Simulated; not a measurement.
## Cost against accuracy in the optics of CdHSCl (model structure)

Aim: to see which settings the spectrum of CdHSCl (model structure) depends on, and what each costs. The cell was made here by substitution or stacking, whether or not such a phase is known. The cell given below was relaxed beforehand with the program.

Program: an electronic-structure code. Level of theory: DFT, PBE, plane-wave PAW, default files, scalar-relativistic, independent-particle optical response without local fields. Results are calculated unless marked as measured.

In doubt: masses and optical values from hybrid runs of this build are listed as unsure, which bears on optical spectra.

## (1) The starting structure

The cell holds 4 atoms: 1 Cd, 1 Cl, 1 S and 1 H. Cell: a = 4.091 Å, b = 4.091 Å, c = 31.394 Å, α = 90.0°, β = 90.0°, γ = 60.0°. All O replaced by S in a single layer of CdHClO. Vacuum lies along c.

As a file:

```cif
data_structure
_symmetry_space_group_name_H-M 'P 1'
_symmetry_Int_Tables_number 1
_cell_length_a 4.0906
_cell_length_b 4.0906
_cell_length_c 31.3942
_cell_angle_alpha 90.000
_cell_angle_beta 90.000
_cell_angle_gamma 60.000
_cell_volume 454.94
loop_
_atom_site_label
_atom_site_type_symbol
_atom_site_fract_x
_atom_site_fract_y
_atom_site_fract_z
_atom_site_occupancy
Cd1 Cd 0.00000 0.00000 0.29698 1
Cl2 Cl 0.33333 0.33333 0.25216 1
S3 S 0.66667 0.66667 0.33651 1
H4 H 0.66667 0.66667 0.37960 1
```

## (2) Spectrum

With the density converged, the vertical transitions are summed over the zone.

File input.yaml:

```yaml
crystal:
  lattice:
    - [4.0905983873, 0.0, 0.0]
    - [2.0452991936, 3.5425621201, 0.0]
    - [0.0, 0.0, 31.3942088493]
  atoms:
    - { symbol: Cd, position: [0.0, 0.0, 0.2969849779] }
    - { symbol: Cl, position: [0.3333333333, 0.3333333333, 0.2521567486] }
    - { symbol: S, position: [0.6666666667, 0.6666666667, 0.3365118292] }
    - { symbol: H, position: [0.6666666667, 0.6666666667, 0.3795990487] }
  periodic: [true, true, false]
kpoints:
  mp_grid: { grid: [8, 8, 1] }
scf:
  occupations: { method: fixed }
hamiltonian:
  xc: pbe
  pseudopotentials: { kind: paw }
output:
  optics:
    e_range: [0, 15]
    de: 0.05
    sigma: 0.05
    nscf_kmesh: { grid: [15, 15, 1] }
    bands: { spectra_wanted_up_to: 15 }
```

On the command line:

```console
dft run input.yaml --threads 4 --pin off --max-ram 8192MiB --backend cpu --events-out ev --progress --plain --runs-dir out
```

Numbers of over 12 decimals in the logs are rounded to 6 here.

Output:

```text
[...]
Crystal: 4 atoms, lattice volume = 454.940 Å³
Basis set: ecut = 420 eV, 8841 PW (Γ)
Bands: 21, of which v1, the nominal top of the filled ones, is band 17 counted from 1 (16 counted from 0)
[...]
Space group: P3m1 (ITA 156), of the structure as read, at distance tolerance 7.7e-5 Å
k-points: 10 of 64 (time reversal used)
[...]
preconditioner: auto → none  [insulator: Δε(μ)=2.887 eV  Ē_g=10.890 eV  n_scr=16 (ndim 8)  ℏωp=8.9 eV  f_vac=0.796  ε∞_Penn≈1.7]
[...]
SCF 1 converged in 11 iterations: F = -10254.131247 eV  dr2 = 4.02e-12
[...]
SCF converged after 11 iterations
Free energy (F): -10254.131247 eV
[...]
Fermi energy:    -6.216004 eV
[...]
(head of the table of spectra)
# eps_inf(xx yy zz) = 1.649583 1.649583 1.555855
# eps_inf_bands = all
# eps_inf_summed_bands(xx yy zz) = 1.628313 1.628313 1.535353
# eps_inf_completed(xx yy zz) = 1.649583 1.649583 1.555855
# k_sum = mesh_cells
# eps2_relative_error = 0.0009
# eps_inf_relative_error = 0.0048
# f_sum_n_eff(xx yy zz) = 15.849262 15.849262 16.150693 of n_electrons = 34.000000
# f_sum_n_eff_momentum_only(xx yy zz) = 17.666235 17.666235 17.971915
# n_bands = 85
# n_bands_set_by = photon_energy
# valid_up_to_ev = 20.413340
# evaluated_top_ev = 123.400000
# all_electron_strengths = true
# band_completion = completed
# lanczos_steps = 6
# wanted_up_to_ev = 15.000000
# change_inside_cells = 0.0002 (estimated)
```

Wall time 96 s (4 threads of Arm Neoverse V2, shared host); peak memory 1.6 GiB.

Numbers from this step:

```
static polarisability along x                         : 1.623 Å
onset (0.5 % absorbance, or the direct gap if higher) : 2.812 eV
strongest absorbance peak                             : 5.712 eV
peak absorbance                                       : 16.85 %
least direct gap on the mesh                          : 2.802 eV
bands summed                                          : 85
spectra valid up to                                   : 20.41 eV
program's estimate of the k-sum error in Im epsilon   : 0.09 %
electrons in the f-sum                                : 15.85
```

The absorbance of the free sheet, E ∥ x or y has structure finer than the step of the table below, so its rows give means over 0.5 eV, whole bins alone (the curve runs from 0 to 15 eV). Peaks (eV: height): 5.70: 16.7, 6.50: 12.6, 7.10: 9.46, 7.60: 9.63, 8.90: 11.1, 10.10: 9.77, 10.90: 9.94.

Absorbance of the free sheet, E ∥ x or y against photon energy; means over each step:

```csv
photon energy (eV),"absorbance of the free sheet, E ∥ x or y (%)"
2.0,0
2.5,0.00316
3.0,0.698
3.5,0.684
4.0,2.90
4.5,3.73
5.0,5.96
5.5,9.17
6.0,9.92
6.5,9.87
7.0,7.81
7.5,7.83
8.0,7.62
8.5,8.18
9.0,7.96
9.5,8.07
10.0,7.24
10.5,7.79
11.0,7.73
11.5,6.96
12.0,6.60
12.5,5.94
13.0,6.53
13.5,6.23
14.0,4.94
14.5,4.65
```

## (3) Scissors of 1 eV

A scissors shift moves all empty bands up rigidly, as a cheap stand-in for the quasiparticle correction.

input.yaml, as its differences from that of step 2:

```diff
@@ -23,2 +23,3 @@
     sigma: 0.05
+    scissors: 1.0
     nscf_kmesh: { grid: [15, 15, 1] }
```

Output:

```text
[...]
Crystal: 4 atoms, lattice volume = 454.940 Å³
Basis set: ecut = 420 eV, 8841 PW (Γ)
Bands: 21, of which v1, the nominal top of the filled ones, is band 17 counted from 1 (16 counted from 0)
[...]
k-points: 10 of 64 (time reversal used)
[...]
SCF 1 converged in 11 iterations: F = -10254.131247 eV  dr2 = 4.02e-12
[...]
SCF converged after 11 iterations
Free energy (F): -10254.131247 eV
[...]
Fermi energy:    -6.216004 eV
[...]
(head of the table of spectra)
# eps_inf(xx yy zz) = 1.566461 1.566461 1.494790
# eps_inf_bands = all
# eps_inf_summed_bands(xx yy zz) = 1.544048 1.544048 1.473063
# eps_inf_completed(xx yy zz) = 1.566461 1.566461 1.494790
# k_sum = mesh_cells
# eps2_relative_error = 0.0009
# eps_inf_relative_error = 0.0044
# f_sum_n_eff(xx yy zz) = 15.457336 15.457336 15.730923 of n_electrons = 34.000000
# f_sum_n_eff_momentum_only(xx yy zz) = 17.248023 17.248023 17.575504
# n_bands = 76
# n_bands_set_by = photon_energy
# valid_up_to_ev = 20.568349
# evaluated_top_ev = 122.850000
# all_electron_strengths = true
# band_completion = completed
# lanczos_steps = 7
# wanted_up_to_ev = 15.000000
# change_inside_cells = 0.0001 (estimated)
```

Elapsed: 88 s, on 4 threads; peak memory 1.6 GiB.

This step gave:

```
static polarisability along x                         : 1.415 Å
onset (0.5 % absorbance, or the direct gap if higher) : 3.802 eV
strongest absorbance peak                             : 6.712 eV
peak absorbance                                       : 19.17 %
least direct gap on the mesh                          : 3.802 eV
bands summed                                          : 76
spectra valid up to                                   : 20.57 eV
electrons in the f-sum                                : 15.46
```

The absorbance of the free sheet has structure finer than the step of the table below, so its rows give means over 0.5 eV, whole bins alone (the curve runs from 0 to 15 eV). Peaks (eV: height): base run 5.70: 16.7, 6.50: 12.6, 7.10: 9.46, 7.60: 9.63, 8.90: 11.1, 10.10: 9.77, 10.90: 9.94; scissors of 1 eV 6.70: 19.0, 7.50: 14.3, 8.10: 10.6, 8.60: 10.8, 9.90: 12.2, 11.10: 10.6, 11.90: 10.7.

The runs together. Table of absorbance of the free sheet by photon energy; means over each step:

```csv
photon energy (eV),base run (%),scissors of 1 eV (%)
2.0,0,0
2.5,0.00316,0
3.0,0.698,0
3.5,0.684,0.00430
4.0,2.90,0.927
4.5,3.73,0.878
5.0,5.96,3.58
5.5,9.17,4.51
6.0,9.92,7.06
6.5,9.87,10.6
7.0,7.81,11.4
7.5,7.83,11.2
8.0,7.62,8.81
8.5,8.18,8.78
9.0,7.96,8.49
9.5,8.07,9.05
10.0,7.24,8.76
10.5,7.79,8.84
11.0,7.73,7.90
11.5,6.96,8.46
12.0,6.60,8.37
12.5,5.94,7.52
13.0,6.53,7.11
13.5,6.23,6.38
14.0,4.94,7.00
14.5,4.65,6.66
```

The static polarisability goes from 1.62 to 1.42 Å, the least direct gap goes from 2.80 to 3.80 eV, the onset goes from 2.81 to 3.80 eV and the strongest peak goes from 5.71 to 6.71 eV, at about the same cost.

## (4) Hybrid HSE06

With a share of exact exchange the empty bands move up; the electron-hole attraction is still left out at this level.

This step: DFT, HSE06, plane-wave PAW, default files, scalar-relativistic, independent-particle optical response without local fields.

input.yaml, as its differences from that of step 3:

```diff
@@ -12,7 +12,8 @@
 kpoints:
-  mp_grid: { grid: [8, 8, 1] }
+  mp_grid: { grid: [4, 4, 1] }
 scf:
   occupations: { method: fixed }
+  n_extra_bands: 18
 hamiltonian:
-  xc: pbe
+  xc: hse06
   pseudopotentials: { kind: paw }
@@ -22,5 +23,4 @@
     de: 0.05
-    sigma: 0.05
-    scissors: 1.0
-    nscf_kmesh: { grid: [15, 15, 1] }
-    bands: { spectra_wanted_up_to: 15 }
+    sigma: 0.15
+    nscf_kmesh: { grid: [6, 6, 1] }
+    bands: scf
```

Output:

```text
[...]
Crystal: 4 atoms, lattice volume = 454.940 Å³
Basis set: ecut = 420 eV, 8841 PW (Γ)
Bands: 35, of which v1, the nominal top of the filled ones, is band 17 counted from 1 (16 counted from 0)
[...]
k-points: 4 of 16 (time reversal used)
[...]
SCF 3 converged in 7 iterations: F = -10259.218930 eV  dr2 = 2.31e-12
[...]
SCF 4 converged in 3 iterations: F = -10259.218930 eV  dr2 = 5.83e-12
[...]
Free energy (F): -10259.218930 eV
[...]
Fermi energy:    -6.970747 eV
[...]
(head of the table of spectra)
# eps_inf(xx yy zz) = 1.434826 1.434826 1.382569
# eps_inf_bands = summed_by_request
# eps_inf_summed_bands(xx yy zz) = 1.434826 1.434826 1.382569
# k_sum = mesh_points (a hybrid's exchange is known at the k-points alone)
# f_sum_n_eff(xx yy zz) = 12.058958 12.058958 12.823123 of n_electrons = 34.000000
# f_sum_n_eff_momentum_only(xx yy zz) = 10.026550 10.026550 10.830531
# n_bands = 35
# valid_up_to_ev = 9.558998
# loss_band_truncation_warned_of = loss_summed_bands_zz
# evaluated_top_ev = 120.000000
# all_electron_strengths = true
```

Elapsed: 11 min, on 4 threads; peak memory 4 GiB.

This step gave:

```
static polarisability along x : 1.086 Å
least direct gap on the mesh  : 3.987 eV
bands summed                  : 35
spectra valid up to           : 9.559 eV
electrons in the f-sum        : 12.06
```

The sum runs over mesh points 0.30 Å⁻¹ apart with no interpolation, so peaks are partly noise of the mesh and static values carry its error.

The runs together. Absorbance of the free sheet against photon energy; read off at these points:

```csv
photon energy (eV),base run (%),hybrid HSE06 (%)
2.50,0,0
3.00,0.788,0
3.50,0.672,2.6e-5
4.00,3.00,1.11
4.50,3.51,0.568
5.00,5.92,1.20
5.50,7.39,3.22
5.70,16.7,3.49
6.00,9.36,6.65
6.50,12.6,8.56
7.00,6.43,12.7
7.10,9.46,14.2
7.50,6.77,16.5
8.00,7.03,11.0
8.50,7.69,5.35
8.90,11.1,12.5
9.00,7.18,12.4
9.50,9.37,8.29
10.00,6.90,-
10.10,9.77,-
10.50,7.11,-
10.90,9.94,-
11.00,7.66,-
11.50,7.29,-
12.00,6.56,-
12.50,6.14,-
13.00,5.67,-
13.50,5.86,-
14.00,4.46,-
14.50,4.98,-
15.00,4.23,-
```

The static polarisability goes from 1.62 to 1.09 Å and the least direct gap goes from 2.80 to 3.99 eV, at 6.7 times the base run's time. The lines are 0.15 eV wide here and 0.05 eV there, which moves peaks by itself. Part of this change is the error of a sum at mesh points without interpolation, not the method.

## (5) One more variant

In this try the input is made faulty on purpose, to show what that does.

This step: DFT, PBE, plane-wave PAW, default files, scalar-relativistic, independent-particle optical response without local fields.

input.yaml, as its differences from that of step 4:

```diff
@@ -12,8 +12,8 @@
 kpoints:
-  mp_grid: { grid: [4, 4, 1] }
+  mp_grid: { grid: [8, 8, 1] }
 scf:
   occupations: { method: fixed }
-  n_extra_bands: 18
+  max_iter: 60
 hamiltonian:
-  xc: hse06
+  xc: pbe
   pseudopotentials: { kind: paw }
@@ -23,4 +23,5 @@
     de: 0.05
-    sigma: 0.15
-    nscf_kmesh: { grid: [6, 6, 1] }
-    bands: scf
+    sigma: 0.05
+    nscf_kmesh: { grid: [15, 15, 1] }
+    bands: { spectra_wanted_up_to: 15 }
+    scheme: lorentzian
```

Output:

```text
Error: YAML parse error: error: line 27 column 5: unknown variant `lorentzian`, expected one of fermi_dirac, gaussian, methfessel_paxton
  --> <input>:27:5
   |
25 |     nscf_kmesh: { grid: [15, 15, 1] }
26 |     bands: { spectra_wanted_up_to: 15 }
27 |     scheme: lorentzian
   |     ^ unknown variant `lorentzian`, expected one of fermi_dirac, gaussian, methfessel_paxton
```

It took 0.04 s on 4 threads; peak memory 0.022 GiB.

The run ended with an error.

The program's message: “Error: YAML parse error: error: line 27 column 5: unknown variant `lorentzian`, expected one of fermi_dirac, gaussian, methfessel_paxton”

The change that led to it: output.optics.scheme = "lorentzian".

The cure is to go back to the base run's input.

## (6) Settings drawn wide

Against step 2, at the same geometry, the density grid changes.

A run with unusual but legal settings.

input.yaml, as its differences from that of step 5:

```diff
@@ -15,3 +15,2 @@
   occupations: { method: fixed }
-  max_iter: 60
 hamiltonian:
@@ -26,2 +25,3 @@
     bands: { spectra_wanted_up_to: 15 }
-    scheme: lorentzian
+basis:
+  ecutrho_ratio: 12
```

Output:

```text
[...]
Crystal: 4 atoms, lattice volume = 454.940 Å³
Basis set: ecut = 420 eV, 8841 PW (Γ)
Bands: 21, of which v1, the nominal top of the filled ones, is band 17 counted from 1 (16 counted from 0)
[...]
k-points: 10 of 64 (time reversal used)
[...]
SCF 1 converged in 11 iterations: F = -10254.131206 eV  dr2 = 5.73e-12
[...]
SCF converged after 11 iterations
Free energy (F): -10254.131206 eV
[...]
Fermi energy:    -6.216056 eV
[...]
(head of the table of spectra)
# eps_inf(xx yy zz) = 1.649571 1.649571 1.555852
# eps_inf_bands = all
# eps_inf_summed_bands(xx yy zz) = 1.628207 1.628207 1.535239
# eps_inf_completed(xx yy zz) = 1.649571 1.649571 1.555852
# k_sum = mesh_cells
# eps2_relative_error = 0.0009
# eps_inf_relative_error = 0.0049
# f_sum_n_eff(xx yy zz) = 15.823055 15.823055 16.120358 of n_electrons = 34.000000
# f_sum_n_eff_momentum_only(xx yy zz) = 17.638349 17.638349 17.947281
# n_bands = 84
# n_bands_set_by = photon_energy
# valid_up_to_ev = 20.359654
# evaluated_top_ev = 123.400000
# all_electron_strengths = true
# band_completion = completed
# lanczos_steps = 6
# wanted_up_to_ev = 15.000000
# change_inside_cells = 0.0002 (estimated)
```

It took 99 s on 4 threads; peak memory 1.9 GiB; 6.2 min of CPU time.

Read-outs, printed or worked out from the files:

```
static polarisability along x                         : 1.623 Å
onset (0.5 % absorbance, or the direct gap if higher) : 2.812 eV
strongest absorbance peak                             : 5.712 eV
peak absorbance                                       : 16.85 %
least direct gap on the mesh                          : 2.802 eV
bands summed                                          : 84
spectra valid up to                                   : 20.36 eV
electrons in the f-sum                                : 15.82
```

The absorbance of the free sheet has structure finer than the step of the table below, so its rows give means over 0.5 eV, whole bins alone (the curve runs from 0 to 15 eV). Peaks (eV: height): base run 5.70: 16.7, 6.50: 12.6, 7.10: 9.46, 7.60: 9.63, 8.90: 11.1, 10.10: 9.77, 10.90: 9.94; settings drawn wide 5.70: 16.7, 6.50: 12.6, 7.60: 9.73, 8.90: 11.0, 10.15: 9.76, 10.40: 9.52, 10.90: 9.86.

The runs together. Table of absorbance of the free sheet by photon energy; means over each step:

```csv
photon energy (eV),base run (%),settings drawn wide (%)
2.0,0,0
2.5,0.00316,0.00318
3.0,0.698,0.698
3.5,0.684,0.684
4.0,2.90,2.90
4.5,3.73,3.73
5.0,5.96,5.95
5.5,9.17,9.17
6.0,9.92,9.92
6.5,9.87,9.85
7.0,7.81,7.84
7.5,7.83,7.80
8.0,7.62,7.63
8.5,8.18,8.19
9.0,7.96,7.97
9.5,8.07,8.07
10.0,7.24,7.25
10.5,7.79,7.76
11.0,7.73,7.76
11.5,6.96,6.96
12.0,6.60,6.61
12.5,5.94,5.92
13.0,6.53,6.51
13.5,6.23,6.26
14.0,4.94,4.94
14.5,4.65,4.66
```

The static polarisability stays at 1.62 Å, the least direct gap stays at 2.80 eV, the onset stays at 2.81 eV and the strongest peak stays at 5.71 eV, at about the same cost.

## (7) Line width, 0.2 eV

Only the lines' width or shape changes, not the transitions.

input.yaml, as its differences from that of step 6:

```diff
@@ -22,6 +22,4 @@
     de: 0.05
-    sigma: 0.05
+    sigma: 0.2
     nscf_kmesh: { grid: [15, 15, 1] }
     bands: { spectra_wanted_up_to: 15 }
-basis:
-  ecutrho_ratio: 12
```

Output:

```text
[...]
Crystal: 4 atoms, lattice volume = 454.940 Å³
Basis set: ecut = 420 eV, 8841 PW (Γ)
Bands: 21, of which v1, the nominal top of the filled ones, is band 17 counted from 1 (16 counted from 0)
[...]
k-points: 10 of 64 (time reversal used)
[...]
SCF 1 converged in 11 iterations: F = -10254.131247 eV  dr2 = 4.02e-12
[...]
SCF converged after 11 iterations
Free energy (F): -10254.131247 eV
[...]
Fermi energy:    -6.216004 eV
[...]
(head of the table of spectra)
# eps_inf(xx yy zz) = 1.649907 1.649907 1.556010
# eps_inf_bands = all
# eps_inf_summed_bands(xx yy zz) = 1.629245 1.629245 1.536120
# eps_inf_completed(xx yy zz) = 1.649907 1.649907 1.556010
# k_sum = mesh_cells
# eps2_relative_error = 0.0061
# eps_inf_relative_error = 0.0048
# f_sum_n_eff(xx yy zz) = 15.996285 15.996285 16.294443 of n_electrons = 34.000000
# f_sum_n_eff_momentum_only(xx yy zz) = 17.812508 17.812508 18.104031
# n_bands = 88
# n_bands_set_by = photon_energy
# valid_up_to_ev = 20.299813
# evaluated_top_ev = 124.650000
# all_electron_strengths = true
# band_completion = completed
# lanczos_steps = 6
# wanted_up_to_ev = 15.000000
# change_inside_cells = 0.0002 (estimated)
```

The job ended after 92 s (4 threads; peak memory 1.7 GiB; 5.9 min of CPU time).

Read-outs, printed or worked out from the files:

- static polarisability along x: 1.624 Å
- onset (0.5 % absorbance, or the direct gap if higher): 2.843 eV
- strongest absorbance peak: 5.749 eV
- peak absorbance: 12.03 %
- bands summed: 88
- spectra valid up to: 20.30 eV
- program's estimate of the k-sum error in Im epsilon: 0.61 %
- electrons in the f-sum: 16.00

The absorbance of the free sheet has structure finer than the step of the table below, so its rows give means over 0.5 eV, whole bins alone (the curve runs from 0 to 15 eV). Peaks (eV: height): base run 5.70: 16.7, 6.50: 12.6, 7.10: 9.46, 7.60: 9.63, 8.90: 11.1, 10.10: 9.77, 10.90: 9.94; line width, 0.2 eV 5.75: 12.0, 8.80: 9.23, 9.55: 8.32, 10.85: 8.31, 13.25: 7.48.

The runs together. Table of absorbance of the free sheet by photon energy; means over each step:

```csv
photon energy (eV),base run (%),"line width, 0.2 eV (%)"
2.0,0,0
2.5,0.00316,0.0578
3.0,0.698,0.634
3.5,0.684,0.794
4.0,2.90,2.72
4.5,3.73,3.91
5.0,5.96,5.88
5.5,9.17,8.97
6.0,9.92,10.2
6.5,9.87,9.68
7.0,7.81,7.91
7.5,7.83,7.89
8.0,7.62,7.65
8.5,8.18,8.26
9.0,7.96,8.00
9.5,8.07,7.81
10.0,7.24,7.46
10.5,7.79,7.91
11.0,7.73,7.76
11.5,6.96,6.96
12.0,6.60,6.45
12.5,5.94,5.98
13.0,6.53,6.53
13.5,6.23,6.32
14.0,4.94,4.93
14.5,4.65,4.64
```

The static polarisability stays at 1.62 Å, the least direct gap stays at 2.80 eV, the onset goes from 2.81 to 2.84 eV and the strongest peak goes from 5.71 to 5.75 eV, at about the same cost.

## (8) The ladder

Missteps, static runs and runs along another axis are left out of this table.

Times are for 4 threads of Arm Neoverse V2, shared host. The runs compared:

```csv
no.,run,static polarisability along x (Å),least direct gap on the mesh (eV),time,memory (GiB)
1,spectrum,1.623,2.802,96 s,1.6
2,scissors of 1 eV,1.415,3.802,88 s,1.6
3,hybrid HSE06 (k not converged),1.086,3.987,11 min,4.0
4,settings drawn wide,1.623,2.802,99 s,1.9
5,"line width, 0.2 eV",1.624,2.802,92 s,1.7
```

## (9) Outcome

- static polarisability along x: 1.62 Å
- onset (0.5 % absorbance, or the direct gap if higher): 2.81 eV
- strongest absorbance peak: 5.71 eV
- peak absorbance: 16.8 %

What this shows: The static polarisability, missteps apart, moves most in “hybrid HSE06” (-33 %, partly through the sum over k) and “scissors of 1 eV” (-13 %). It changes by under 1 % in “line width, 0.2 eV” and “settings drawn wide”. In the base run the highest peak of the absorbance is 16.8 % of normally incident light, at 5.71 eV (E ∥ x, up to 15 eV). Across the runs of step 8 the static polarisability along x runs from 1.09 Å (hybrid HSE06 (k not converged)) to 1.62 Å (line width, 0.2 eV), while the wall time spans a factor of 7.3. Excitons and phonon-assisted transitions are missing, and so are local fields; PBE gaps are as a rule too small, which pulls the onset down and the polarisability up. In the base run ε includes the program's bounded estimate of what the bands above those summed add. In the base run the cell is 31.4 Å high, and the in-plane polarisability is (ε − 1) times that height over 4π; a run in another cell uses its own height.

[Logs are printed without paths, hosts, clocks, repeated set-up lines and the standing remarks that a program may print on its own settings, such as how far it seeks lower states.]

[Hosts, paths, dates, database ids (printed as entryN), source tags and the programs' standing remarks are cut or masked in the printed files.]
